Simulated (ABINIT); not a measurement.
## BiTeI (P3m1): making up for missing bands

Can a closure trick stand in for empty bands in GW on BiTeI (P3m1)?

Main program and level: ABINIT 10.8.3; LDA and many-body steps on it, plane waves.

## (1) The starting structure

The structure is trigonal, space group P3m1 (No. 156). The conventional cell has a = 4.339 Å, b = 4.339 Å, c = 6.854 Å, α = 90.00°, β = 90.00°, γ = 120.00°. Nearest to Bi lie 3 Te at 3.02 Å and 3 I at 3.25 Å. Nearest to Te lie 3 Bi at 3.02 Å. I has 3 Bi at 3.25 Å nearest. Farther neighbours and most contacts between anions are not listed.

 The runs that relaxed it are not among those shown. Spin-orbit coupling is left out unless a step names it.

## (2) Empty states on the mesh, 3×3×2 mesh, 281 bands

This step: ABINIT 10.8.3; DFT, LDA, plane waves, norm-conserving pseudopotentials.

The sums over transitions need many empty states on a uniform mesh; this step solves for them.

The input, run.abi:

```
acell 3*1.0 Angstrom
rprim 
  4.339000001720 -0.000000000399 0.000000000000
  -2.169500000514 3.757684228710 0.000000000000
  0.000000000000 0.000000000000 6.854000000000
ntypat 3
znucl 83 52 53
natom 3
typat 1 2 3
xred 
  -0.000000000000 -0.000000000000 0.921045105949
  0.666666666667 0.333333333333 0.674954292903
  0.333333333333 0.666666666667 0.223300591148
pp_dirpath "pseudos"
pseudos "Bi.upf, Te.upf, I.upf"
ecut 34
ngkpt 3 3 2
nshiftk 1
shiftk 0 0 0
kptopt 1
chksymbreak 0
iscf -2
irdden 1
istwfk *1
nband 281
nbdbuf 24
tolwfr 1e-09
nstep 60
prtvol 0
indata_prefix "in"
outdata_prefix "out"
tmpdata_prefix "tmp"
```

On the command line:

```bash
$ OMP_NUM_THREADS=1 mpirun -n 8 abinit run.abi > log
```

Numbers of over 12 decimals in the logs are rounded to 6 here.

What it wrote:

```text
.Version 10.8.3 of ABINIT. v10.8.2 released Aug 2026.

 Symmetries : space group P3 m 1 (#156); Bravais hP (primitive hexag.)
[... echo of the input left out ...]
== DATASET  1 ==================================================================
-   mpi_nproc: 8, omp_nthreads: 1 (-1 if OMP is not activated)
-    --> not optimal distribution: autoparal keyword recommended in input file <--

--- !DatasetInfo
iteration_state: {dtset: 1, }
dimensions: {natom: 3, nkpt: 6, mband: 281, nsppol: 1, nspinor: 1, nspden: 1, mpw: 7173, }
cutoff_energies: {ecut:  34.0, pawecutdg:  -1.0, }
[...]
3.38599    3.42529    3.42529    3.43597    3.43597    3.43771    3.45650    3.45702
   3.46637    3.46637    3.48712    3.51473    3.51881    3.51911    3.53813    3.55183
   3.57625
 prteigrs : prtvol=0 or 1, do not print more k-points.

== END DATASET(S) ==============================================================
================================================================================

 -outvars: echo values of variables after computation  --------
            nband         281
             nkpt           6
          spgroup         156
 [... the other variables as echoed above ...]

 Calculation completed.
```

Elapsed: 1.9 min, on 8 MPI ranks of Arm Neoverse V1, shared host; peak memory 0.9 GiB; 15 min of CPU time.

Numbers from this step:

```yaml
gap: 1.118 eV
k_of_the_valence_top: 0, 0, 0.5
k_of_the_conduction_bottom: 0, 0, 0.5
least_direct_gap: 1.118 eV
k_points_computed: 6
lowest_point_of_the_top_converged_band_above_the_valence_top: 87.8743 eV
```

On this mesh the gap is 1.118 eV.

The density comes from a self-consistent run that is not shown.

## (3) Screening, 3×3×2 mesh, 257 bands, screening to 152.4 eV

The RPA dielectric matrix is built and inverted for each q.

This step: RPA screening on LDA, plane waves, norm-conserving pseudopotentials.

run.abi, as its differences from that of step 2:

```diff
@@ -21,10 +21,11 @@
 chksymbreak 0
-iscf -2
-irdden 1
 istwfk *1
-nband 281
-nbdbuf 24
-tolwfr 1e-09
-nstep 60
-prtvol 0
+occopt 1
+irdwfk 1
+optdriver 3
+nband 257
+ecuteps 5.6
+inclvkb 2
+awtr 1
+symchi 1
 indata_prefix "in"
```

What it wrote:

```text
.Version 10.8.3 of ABINIT. v10.8.2 released Aug 2026.

 Symmetries : space group P3 m 1 (#156); Bravais hP (primitive hexag.)
[... echo of the input left out ...]
== DATASET  1 ==================================================================
-   mpi_nproc: 8, omp_nthreads: 1 (-1 if OMP is not activated)

--- !DatasetInfo
iteration_state: {dtset: 1, }
dimensions: {natom: 3, nkpt: 6, mband: 257, nsppol: 1, nspinor: 1, nspden: 1, mpw: 7173, }
cutoff_energies: {ecut:  34.0, pawecutdg:  -1.0, }
electrons: {nelect:   3.80000000E+01, charge:   0.00000000E+00, occopt:   1.00000000E+00, tsmear:   1.00000000E-02, }

 SCREENING: Calculation of the susceptibility and dielectric matrices

 Based on a program developped by R.W. Godby, V. Olevano, G. Onida, and L. Reining.
 Incorporated in ABINIT by V. Olevano, G.-M. Rignanese, and M. Torrent.
.Using double precision arithmetic ; gwpc =  8

[... cell and pseudopotentials left out ...]
--------------------------------------------------------------------------------

 ==== K-mesh for the wavefunctions ====
 Number of points in the irreducible wedge :     6
[... list of points left out ...]
 Together with  6 symmetry operations and time-reversal symmetry
 yields    18 points in the full Brillouin Zone.

 ==== Q-mesh for the screening function ====
 Number of points in the irreducible wedge :     6
[... list of points left out ...]
 Together with  6 symmetry operations and time-reversal symmetry
 yields    18 points in the full Brillouin Zone.

 setmesh: FFT mesh size selected  =    27x   27x   48
          total number of points  =        34992

 vcoul_init : cutoff-mode = AUXILIARY_FUNCTION
 q-points for optical limit:   1
     1)      0.000010    0.000020    0.000030

- screening: taking advantage of time-reversal symmetry
- Maximum band index for partially occupied states nbvw = 19
- Remaining bands to be divided among processors   nbcw = 238
- Number of bands treated by each node ~29

 Number of electrons calculated from density =   38.0000; Expected =   38.0000
 average of density, n =  0.050389
 r_s =    1.6795
 omega_plasma =   21.6532 [eV]

 calculating chi0 at frequencies [eV] :
  1    0.000000E+00    0.000000E+00
  2    0.000000E+00    2.165320E+01

--------------------------------------------------------------------------------
  q-point number  1        q = ( 0.000000, 0.000000, 0.000000) [r.l.u.]
--------------------------------------------------------------------------------
[... chi0 elements left out ...]
 For q-point:  0.000010 0.000020 0.000030
  dielectric constant =  15.6301
  dielectric constant without local fields =  18.9581

  Average fulfillment of the sum rule on Im[epsilon] for q-point    1 :    107.78  [%]
[... wings left out ...]
  q-point number  2        q = ( 0.333333, 0.000000, 0.000000) [r.l.u.]
--------------------------------------------------------------------------------
[... chi0 elements left out ...]
  Average fulfillment of the sum rule on Im[epsilon] for q-point    2 :    116.30  [%]

 [... 4 further q-points ...]
```

Run time: 56 s. Hardware: 8 MPI ranks; peak memory 2.3 GiB.

This step gave:

```
ε∞ with local fields, on this mesh, along the program's q direction : 15.63
the same without local fields                                       : 18.96
plasma frequency                                                    : 21.65 eV
plane waves in the screening matrix                                 : 487
```

Local fields lower ε∞ by 18 %. On a Γ-centred mesh this coarse the value itself is usually too large, while a short band sum pulls it down.

## (4) 257 bands

The self-energy is evaluated for the states that the input lists, and the levels follow from it, in one-shot runs by the linearised quasiparticle equation.

This step: G0W0 on LDA, plane waves, norm-conserving pseudopotentials.

run.abi, as its differences from that of step 3:

```diff
@@ -24,8 +24,17 @@
 irdwfk 1
-optdriver 3
+optdriver 4
 nband 257
+gwcalctyp 0
+ecutsigx 34
+symsigma 1
+nkptgw 2
+kptgw 
+  0.0000000000 0.0000000000 0.5000000000
+  0.0000000000 0.0000000000 0.0000000000
+bdgw 
+  17 22
+  17 22
 ecuteps 5.6
-inclvkb 2
-awtr 1
-symchi 1
+irdscr 1
+ppmodel 1
 indata_prefix "in"
```

What it wrote:

```text
.Version 10.8.3 of ABINIT. v10.8.2 released Aug 2026.

 Symmetries : space group P3 m 1 (#156); Bravais hP (primitive hexag.)
[... echo of the input left out ...]
== DATASET  1 ==================================================================
-   mpi_nproc: 8, omp_nthreads: 1 (-1 if OMP is not activated)

--- !DatasetInfo
iteration_state: {dtset: 1, }
dimensions: {natom: 3, nkpt: 6, mband: 257, nsppol: 1, nspinor: 1, nspden: 1, mpw: 7173, }
cutoff_energies: {ecut:  34.0, pawecutdg:  -1.0, }
electrons: {nelect:   3.80000000E+01, charge:   0.00000000E+00, occopt:   1.00000000E+00, tsmear:   1.00000000E-02, }

 SIGMA: Calculation of the GW corrections

 Based on a program developped by R.W. Godby, V. Olevano, G. Onida, and L. Reining.
 Incorporated in ABINIT by V. Olevano, G.-M. Rignanese, and M. Torrent.
.Using double precision arithmetic ; gwpc =  8

[... cell and pseudopotentials left out ...]
--------------------------------------------------------------------------------

 ==== K-mesh for the wavefunctions ====
 Number of points in the irreducible wedge :     6
[... list of points left out ...]
 Together with  6 symmetry operations and time-reversal symmetry
 yields    18 points in the full Brillouin Zone.

 ==== Q-mesh for screening function ====
 Number of points in the irreducible wedge :     6
[... list of points left out ...]
 Together with  6 symmetry operations and time-reversal symmetry
 yields    18 points in the full Brillouin Zone.

 vcoul_init : cutoff-mode = AUXILIARY_FUNCTION
 q-points for optical limit:   1
     1)      0.000010    0.000020    0.000030
 setmesh: FFT mesh size selected  =    40x   40x   72
          total number of points  =       115200

 Number of electrons calculated from density =   38.0000; Expected =   38.0000
 average of density, n =  0.050389
 r_s =    1.6795
 omega_plasma =   21.6532 [eV]

 === KS Band Gaps ===
  >>>> For spin  1
   Minimum direct gap =   1.1181 [eV], located at k-point      :   0.0000  0.0000  0.5000
   Fundamental gap    =   1.1181 [eV], Top of valence bands at :   0.0000  0.0000  0.5000
                                       Bottom of conduction at :   0.0000  0.0000  0.5000
 SIGMA fundamental parameters:
 PLASMON POLE MODEL  1
 number of plane-waves for SigmaX                 7173
 number of plane-waves for SigmaC and W            487
 number of plane-waves for wavefunctions          7173
 number of bands                                   257
 number of independent spin polarizations            1
 number of spinorial components                      1
 number of k-points in IBZ                           6
 number of q-points in IBZ                           6
 number of symmetry operations                       6
 number of k-points in BZ                           18
 number of q-points in BZ                           18
 number of frequencies for dSigma/dE                 9
 frequency step for dSigma/dE [eV]                0.25
 number of omega for Sigma on real axis              0
 max omega for Sigma on real axis  [eV]           0.00
 zcut for avoiding poles [eV]                     0.10

 EPSILON^-1 parameters (SCR file):
 dimension of the eps^-1 matrix on file            487
 dimension of the eps^-1 matrix used               487
 number of plane-waves for wavefunctions          7173
 number of bands                                   257
 number of q-points in IBZ                           6
 number of frequencies                               2
 number of real frequencies                          1
 number of imag frequencies                          1

 matrix elements of self-energy operator (all in [eV])

 Perturbative Calculation

--- !SelfEnergy_ee
iteration_state: {dtset: 1, }
kpoint     : [   0.000,    0.000,    0.500, ]
spin       : 1
KS_gap     :    1.118
QP_gap     :    1.578
Delta_QP_KS:    0.460
data: !SigmaeeData |
     Band     E0 <VxcDFT>   SigX SigC(E0)      Z dSigC/dE  Sig(E)    E-E0       E
       17   2.320 -11.982 -14.297   1.540   0.778  -0.285 -12.586  -0.604   1.716
       18   2.320 -11.982 -14.297   1.540   0.778  -0.285 -12.586  -0.604   1.716
       19   2.933 -12.013 -13.441   0.835   0.783  -0.276 -12.478  -0.465   2.467
       20   4.051 -10.935  -7.905  -3.037   0.794  -0.260 -10.940  -0.005   4.045
       21   4.757 -11.357  -8.547  -2.901   0.789  -0.267 -11.429  -0.071   4.685
       22   4.757 -11.357  -8.547  -2.901   0.789  -0.267 -11.429  -0.071   4.685

--- !SelfEnergy_ee
iteration_state: {dtset: 1, }
kpoint     : [   0.000,    0.000,    0.000, ]
spin       : 1
KS_gap     :    2.321
QP_gap     :    2.951
Delta_QP_KS:    0.630
data: !SigmaeeData |
     Band     E0 <VxcDFT>   SigX SigC(E0)      Z dSigC/dE  Sig(E)    E-E0       E
[...]
20   4.503 -10.960  -7.843  -3.080   0.789  -0.268 -10.931   0.029   4.533
       21   5.048 -11.603  -8.733  -2.966   0.787  -0.271 -11.679  -0.076   4.972
       22   5.048 -11.603  -8.733  -2.966   0.787  -0.271 -11.679  -0.076   4.972

== END DATASET(S) ==============================================================
================================================================================

 -outvars: echo values of variables after computation  --------
           etotal      0.0000000000E+00
            nband         257
             nkpt           6
          spgroup         156
 [... the other variables as echoed above ...]

 Calculation completed.
```

Elapsed: 31 s, on 8 MPI ranks; peak memory 2.4 GiB.

Numbers from this step:

```yaml
g0w0_gap_on_the_points_computed: 1.578 eV
starting_gap_on_the_mesh: 1.118 eV
k_of_the_valence_top: 0, 0, 0.5
k_of_the_conduction_bottom: 0, 0, 0.5
z_at_the_valence_top: 0.783
z_at_the_conduction_bottom: 0.794
least_direct_g0w0_gap_on_the_computed_points: 1.578 eV
```

The gap on the mesh goes from 1.12 eV to 1.58 eV, a correction of +0.46 eV.

## (5) Screening, 3×3×2 mesh, 40 bands, screening to 152.4 eV

This step: RPA screening on LDA, plane waves, norm-conserving pseudopotentials.

run.abi, as its differences from that of step 4:

```diff
@@ -24,17 +24,8 @@
 irdwfk 1
-optdriver 4
-nband 257
-gwcalctyp 0
-ecutsigx 34
-symsigma 1
-nkptgw 2
-kptgw 
-  0.0000000000 0.0000000000 0.5000000000
-  0.0000000000 0.0000000000 0.0000000000
-bdgw 
-  17 22
-  17 22
+optdriver 3
+nband 40
 ecuteps 5.6
-irdscr 1
-ppmodel 1
+inclvkb 2
+awtr 1
+symchi 1
 indata_prefix "in"
```

What it wrote:

```text
.Version 10.8.3 of ABINIT. v10.8.2 released Aug 2026.

 Symmetries : space group P3 m 1 (#156); Bravais hP (primitive hexag.)
[... echo of the input left out ...]
== DATASET  1 ==================================================================
-   mpi_nproc: 8, omp_nthreads: 1 (-1 if OMP is not activated)

--- !DatasetInfo
iteration_state: {dtset: 1, }
dimensions: {natom: 3, nkpt: 6, mband: 40, nsppol: 1, nspinor: 1, nspden: 1, mpw: 7173, }
cutoff_energies: {ecut:  34.0, pawecutdg:  -1.0, }
electrons: {nelect:   3.80000000E+01, charge:   0.00000000E+00, occopt:   1.00000000E+00, tsmear:   1.00000000E-02, }

 SCREENING: Calculation of the susceptibility and dielectric matrices

 Based on a program developped by R.W. Godby, V. Olevano, G. Onida, and L. Reining.
 Incorporated in ABINIT by V. Olevano, G.-M. Rignanese, and M. Torrent.
.Using double precision arithmetic ; gwpc =  8

[... cell and pseudopotentials left out ...]
--------------------------------------------------------------------------------

 ==== K-mesh for the wavefunctions ====
 Number of points in the irreducible wedge :     6
[... list of points left out ...]
 Together with  6 symmetry operations and time-reversal symmetry
 yields    18 points in the full Brillouin Zone.

 ==== Q-mesh for the screening function ====
 Number of points in the irreducible wedge :     6
[... list of points left out ...]
 Together with  6 symmetry operations and time-reversal symmetry
 yields    18 points in the full Brillouin Zone.

 setmesh: FFT mesh size selected  =    27x   27x   48
          total number of points  =        34992

 vcoul_init : cutoff-mode = AUXILIARY_FUNCTION
 q-points for optical limit:   1
     1)      0.000010    0.000020    0.000030

- screening: taking advantage of time-reversal symmetry
- Maximum band index for partially occupied states nbvw = 19
- Remaining bands to be divided among processors   nbcw = 21
- Number of bands treated by each node ~2

 Number of electrons calculated from density =   38.0000; Expected =   38.0000
 average of density, n =  0.050389
 r_s =    1.6795
 omega_plasma =   21.6532 [eV]

 calculating chi0 at frequencies [eV] :
  1    0.000000E+00    0.000000E+00
  2    0.000000E+00    2.165320E+01

--------------------------------------------------------------------------------
  q-point number  1        q = ( 0.000000, 0.000000, 0.000000) [r.l.u.]
--------------------------------------------------------------------------------
[... chi0 elements left out ...]
 For q-point:  0.000010 0.000020 0.000030
  dielectric constant =  15.4366
  dielectric constant without local fields =  18.8486

  Average fulfillment of the sum rule on Im[epsilon] for q-point    1 :     32.20  [%]
[... wings left out ...]
  q-point number  2        q = ( 0.333333, 0.000000, 0.000000) [r.l.u.]
--------------------------------------------------------------------------------
[... chi0 elements left out ...]
  Average fulfillment of the sum rule on Im[epsilon] for q-point    2 :     41.20  [%]

 [... 4 further q-points ...]
```

The job ended after 9.3 s (8 MPI ranks; peak memory 1.5 GiB).

Numbers from this step:

```yaml
eps_infinity_with_local_fields_on_this_mesh_along_the_program_s_q_direction: 15.44
the_same_without_local_fields: 18.85
plasma_frequency: 21.65 eV
plane_waves_in_the_screening_matrix: 487
```

(Continued in part 2 of 2.)

[Paths, hosts, dates, memory and timing lines, banners, echoed tables and standing remarks are left out of the program output.]

[Logs are printed without paths, hosts, clocks, repeated set-up lines and the standing remarks that a program may print on its own settings, such as how far it seeks lower states.]

[Runs of the session that timed out or met a known fault of the program may be left out.]

[Hosts, paths, dates, database ids (printed as entryN), source tags and the programs' standing remarks are cut or masked in the printed files.]

[G0W0 gaps are taken among the corrected bands and points alone; a level outside them can change the order at an edge.]

[Where the unnamed code stands beside ABINIT at settings called matched, ABINIT's density can come from a denser mesh and the files from another edition; pairs whose starting gaps differed by over 0.03 eV were left out, so agreement reads better than it is.]
